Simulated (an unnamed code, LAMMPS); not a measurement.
# Liquid aqueous FeCl2, relaxed from a frame at 298 K (168 atoms): atom by atom

The starting structure: 55 H2O, 1 Fe2+, 2 Cl- placed at random, at 1.1 g/cm³; overlaps pushed apart, then 10 ps at 398 K with divalent ions of Li, Roberts, Chakravorty and Merz (J. Chem. Theory Comput. 9, 2733 (2013)); Joung-Cheatham ions (J. Phys. Chem. B 112, 9020 (2008)); SPC/E water (Berendsen, Grigera and Straatsma, J. Phys. Chem. 91, 6269 (1987)). Snapshot after 20 ps at 298 K and fixed volume.

Geometry: step 2 of a relaxation. Computed with the unnamed code: Kohn-Sham DFT, PBE, PAW (set soft_2), plane waves; cutoff 420 eV, Γ point, fermi-dirac smearing of 0.05 eV, spin polarised, started with a moment on one atom, ending at 4.0 μB in the cell; density 1.10 g/cm³.

Cell vectors (Å):

```
11.886 0.000 0.000
0.000 11.886 0.000
0.000 0.000 11.886
```

Positions in Å, forces in eV/Å:

```csv
atom,x,y,z,fx,fy,fz
O1,3.552,2.325,5.522,-0.356,-0.422,-0.225
H2,2.736,1.818,5.757,0.386,0.153,-0.378
H3,3.948,1.915,4.714,-0.095,-0.071,0.293
O4,3.281,7.440,3.355,0.168,0.145,0.087
H5,3.546,8.092,4.046,-0.150,-0.556,-0.469
H6,4.074,7.294,2.780,-0.227,0.178,0.316
O7,7.596,1.192,0.365,0.166,-0.126,0.532
H8,7.929,1.130,1.298,0.140,0.102,-0.844
H9,8.379,1.030,11.657,-0.273,0.265,0.447
O10,9.771,8.753,10.958,-0.386,0.002,0.582
H11,10.439,9.406,10.596,0.025,0.127,0.160
H12,9.332,9.242,11.716,0.630,-0.046,-0.396
O13,1.874,3.518,1.658,-0.774,0.033,-0.944
H14,1.484,3.766,0.765,0.476,-0.213,0.934
H15,1.940,2.527,1.711,-0.028,0.374,0.090
O16,8.876,9.927,4.965,-0.347,-0.362,0.034
H17,8.682,10.496,5.748,-0.029,-0.357,-0.222
H18,8.011,9.565,4.653,0.536,0.426,0.337
O19,2.922,9.851,4.754,-0.035,0.107,0.022
H20,2.469,9.808,3.867,-0.108,0.293,0.196
H21,2.680,10.722,5.143,-0.085,-0.377,-0.284
O22,1.418,2.881,9.756,0.017,0.192,-0.063
H23,2.219,2.453,10.167,-0.249,0.153,-0.073
H24,1.215,3.701,10.278,0.255,-0.192,0.007
O25,2.691,0.853,2.010,-0.481,-0.515,0.203
H26,2.137,0.084,2.346,0.718,0.491,-0.417
H27,3.547,0.835,2.510,-0.254,-0.067,0.069
O28,5.014,0.832,3.593,-0.019,-0.243,-0.071
H29,5.750,1.510,3.573,-0.196,-0.069,-0.115
H30,5.251,0.125,4.264,0.126,0.078,-0.031
O31,6.043,10.748,1.693,0.369,0.406,0.243
H32,5.752,11.529,2.257,0.235,-0.698,-0.298
H33,7.018,10.843,1.549,-0.597,-0.016,0.242
O34,3.421,7.750,11.522,0.279,0.065,0.324
H35,4.130,7.979,0.295,-0.433,-0.223,-0.195
H36,2.543,7.977,0.037,0.327,0.030,-0.104
O37,4.380,2.211,8.298,0.647,-0.146,0.775
H38,5.255,2.125,8.759,-0.490,-0.232,-0.500
H39,3.980,1.296,8.235,0.091,0.166,0.104
O40,6.013,3.526,0.803,0.852,0.146,0.125
H41,6.729,4.181,1.075,-0.565,-0.587,-0.383
H42,6.507,2.669,0.644,-0.216,0.677,-0.045
O43,7.734,9.390,9.468,-0.029,0.475,0.037
H44,8.475,9.063,10.055,-0.300,0.073,-0.412
H45,7.084,9.899,10.044,0.297,-0.319,-0.032
O46,9.881,1.099,2.205,-0.034,-0.113,-0.117
H47,10.137,0.507,2.959,0.082,0.111,0.010
H48,10.120,2.031,2.462,0.023,-0.078,0.176
O49,4.943,4.981,8.326,0.601,0.720,0.282
H50,5.438,5.789,8.058,-0.066,-0.303,0.271
H51,4.643,5.089,9.275,-0.054,0.036,0.039
O52,10.786,7.688,1.940,-0.225,-0.034,0.218
H53,9.978,7.193,1.672,0.288,-0.067,0.309
H54,11.368,7.044,2.416,-0.103,-0.081,-0.086
O55,9.895,5.945,8.413,0.023,0.335,-0.054
H56,9.710,5.009,8.138,-0.024,-0.110,0.307
H57,10.010,5.917,9.398,-0.130,-0.105,-0.124
O58,5.510,7.795,1.638,0.188,0.013,0.067
H59,6.295,7.197,1.679,-0.255,0.319,0.007
H60,5.807,8.705,1.869,0.018,-0.172,-0.094
O61,5.624,10.520,5.093,-0.346,-0.233,-0.084
H62,6.028,10.142,5.927,-0.315,-0.088,-0.212
H63,4.740,10.066,4.991,0.593,0.336,0.120
O64,0.731,9.820,7.648,0.018,-0.043,-0.360
H65,0.232,9.017,7.316,0.096,0.312,-0.043
H66,0.878,10.403,6.862,-0.280,-0.294,0.489
O67,4.132,5.054,5.378,-0.147,0.556,-0.550
H68,3.637,5.913,5.433,0.193,-0.162,0.185
H69,4.151,4.739,4.432,-0.053,0.217,-0.033
O70,5.847,10.595,10.882,-0.807,1.602,-0.363
H71,5.731,10.810,11.857,0.207,-0.243,-0.548
H72,5.651,11.460,10.392,0.465,-1.425,0.709
O73,0.802,8.434,0.340,-0.052,0.308,-0.301
H74,11.849,8.159,0.845,0.377,0.003,-0.455
H75,0.533,8.932,11.414,0.028,-0.090,0.526
O76,10.996,11.030,3.754,0.069,0.108,0.196
H77,11.547,11.510,4.434,-0.278,-0.340,-0.162
H78,10.290,10.509,4.231,0.016,0.244,-0.073
O79,3.151,11.786,8.194,-0.354,-0.450,-0.050
H80,2.410,11.761,7.545,0.333,-0.031,0.401
H81,2.888,11.224,8.954,0.080,0.306,-0.429
O82,4.287,7.956,8.699,0.583,0.712,0.011
H83,4.887,8.669,8.333,-0.440,-0.804,0.521
H84,4.267,8.033,9.686,-0.174,0.159,-0.633
O85,11.582,1.211,8.562,-0.106,-0.334,-0.181
H86,0.307,1.888,8.978,0.149,-0.056,0.024
H87,0.133,0.888,7.739,0.008,0.216,0.312
O88,0.924,5.132,11.281,0.123,0.277,0.136
H89,1.498,5.912,11.471,-0.467,-0.573,-0.269
H90,11.882,5.472,11.183,0.203,0.115,0.257
O91,8.577,1.455,5.294,0.347,-0.487,0.370
H92,8.537,0.674,5.905,-0.047,0.833,-0.439
H93,9.289,2.052,5.626,-0.270,-0.299,-0.180
O94,10.191,6.085,11.129,-0.177,-0.178,0.304
H95,9.559,5.734,11.808,0.270,0.296,-0.452
H96,10.099,7.082,11.135,-0.145,-0.129,0.094
O97,0.382,5.347,5.719,-0.086,0.022,-0.117
H98,0.705,5.458,4.776,-0.197,0.263,0.266
H99,0.120,6.242,6.054,0.077,-0.331,-0.274
O100,10.463,3.679,2.791,-0.325,0.564,0.009
H101,9.735,4.228,2.380,0.542,-0.081,0.448
H102,10.825,4.206,3.544,-0.276,-0.478,-0.647
O103,10.888,2.959,5.887,0.121,-0.274,-0.074
H104,11.530,2.212,5.739,-0.147,0.477,0.145
H105,11.419,3.789,5.993,0.141,0.060,-0.183
O106,11.039,7.882,6.752,-0.363,-0.210,0.049
H107,10.575,7.330,7.450,0.030,-0.017,-0.408
H108,10.347,8.335,6.220,0.121,-0.311,0.235
O109,7.367,6.449,7.282,-0.006,0.047,0.058
H110,7.709,6.104,6.418,0.085,-0.096,0.413
H111,8.123,6.374,7.928,-0.230,0.030,-0.554
O112,8.983,11.427,7.375,0.595,-0.254,0.527
H113,9.012,10.580,7.905,-0.197,0.809,-0.150
H114,9.828,0.025,7.568,-0.538,-0.515,0.046
O115,2.288,4.167,7.372,-0.925,0.173,-0.124
H116,1.771,3.877,8.163,0.395,-0.071,-0.087
H117,1.702,4.680,6.749,0.167,-0.174,0.416
O118,1.333,10.167,2.474,0.105,0.257,0.011
H119,0.439,10.284,2.892,0.131,-0.047,-0.161
H120,1.231,9.580,1.679,-0.043,0.026,0.156
O121,0.942,5.856,3.034,0.501,-0.005,-0.007
H122,1.772,6.423,3.114,-0.303,-0.376,-0.086
H123,1.209,5.023,2.546,-0.143,0.510,0.321
O124,11.690,10.342,10.108,0.239,0.349,-0.040
H125,0.050,10.127,9.160,0.280,0.389,0.062
H126,11.851,11.315,10.226,-0.269,-0.810,-0.084
O127,2.847,7.164,6.493,-0.511,0.559,-0.403
H128,3.274,7.404,7.355,-0.087,0.153,-0.071
H129,2.403,7.980,6.153,0.599,-0.508,0.446
O130,3.379,1.345,11.135,0.576,0.063,0.175
H131,4.345,1.555,11.206,-1.050,-0.044,0.050
H132,3.069,1.175,0.174,0.361,-0.006,-0.156
O133,4.126,4.457,2.703,0.041,0.020,0.174
H134,4.819,4.038,2.143,-0.281,-0.030,0.048
H135,3.252,4.149,2.337,0.533,-0.028,-0.125
O136,6.936,2.604,3.583,0.601,0.364,-0.200
H137,7.330,3.335,3.040,-0.399,-0.580,0.447
H138,7.679,2.111,4.030,-0.003,0.206,0.044
O139,4.162,5.139,10.903,0.264,0.117,0.252
H140,3.891,6.057,11.181,0.201,-0.320,-0.004
H141,4.842,4.817,11.545,-0.444,0.079,-0.352
O142,9.181,10.379,1.214,0.118,-0.150,0.210
H143,9.473,11.320,1.269,0.020,-0.495,0.024
H144,9.836,9.853,1.729,-0.309,0.413,-0.037
O145,6.231,3.407,6.372,0.926,-0.189,-0.178
H146,6.610,3.149,5.494,-0.246,0.318,0.438
H147,6.926,3.907,6.852,-0.174,-0.269,-0.281
O148,0.010,0.753,0.338,0.195,-0.250,0.048
H149,11.281,0.742,1.118,0.294,0.007,-0.096
H150,0.739,0.127,0.534,-0.413,0.295,0.088
O151,9.691,1.432,10.470,0.205,0.241,0.690
H152,10.245,1.623,11.277,-0.136,-0.242,-1.125
H153,10.330,1.089,9.791,-0.049,0.147,0.328
O154,8.373,5.061,5.130,0.177,0.065,-0.338
H155,8.196,5.311,4.186,0.276,-0.144,0.342
H156,9.243,4.615,5.155,-0.351,0.227,-0.148
O157,6.863,0.991,9.224,0.052,-0.005,0.206
H158,7.494,0.577,8.592,-0.228,0.177,0.332
H159,7.349,1.092,10.070,-0.088,-0.052,-0.619
O160,9.164,3.326,7.977,0.322,-0.206,0.017
H161,9.864,3.031,7.326,-0.268,0.000,0.612
H162,9.262,2.768,8.788,0.056,0.379,-0.469
O163,6.625,9.070,7.121,-0.346,0.286,-0.323
H164,6.791,8.092,7.042,0.179,0.127,0.227
H165,7.068,9.335,7.967,0.087,-0.428,0.144
Fe166,4.271,3.736,6.913,-0.281,-0.319,-0.303
Cl167,1.031,0.503,5.734,-0.073,-0.078,0.121
Cl168,8.101,5.610,1.934,0.125,0.035,-0.101
```

In the spin-polarised runs the search for a state of lower energy was switched off. The network of contacts between molecules at the start is that of the classical potential that made the cell. The run was spin polarised, started with a moment on one atom, ending at 4.0 μB in the cell; that starting order needn't be the real material's, and it bears on forces, charges and levels. The functional has no dispersion term, which matters for the binding between molecules or layers. The density was typed from a rule of thumb and may lie off the real one at this temperature. Without a Hubbard term or exact exchange, open shells on Fe are likely too delocalised. Only the Γ point is sampled, in a cell whose shortest periodic width is 12 Å.

The r.m.s. force component is 0.337 eV/Å; the longest force, 1.83 eV/Å, acts on O70. The energy lies 26.3 meV/atom below that of the first step of this run.

Measured cost: 23 min on 4 threads of Intel Xeon Platinum 8259CL at 2.50GHz (Skylake/Cascade Lake), shared host (unnamed code, relaxation of atoms, PBE, spin-polarised, FeH110Cl2O55, 168 atoms, k-mesh 1×1×1, cutoff 420 eV).

[Logs are printed without paths, hosts, clocks, repeated set-up lines and the standing remarks that a program may print on its own settings, such as how far it seeks lower states.]

[Hosts, paths, dates, database ids (printed as entryN), source tags and the programs' standing remarks are cut or masked in the printed files.]
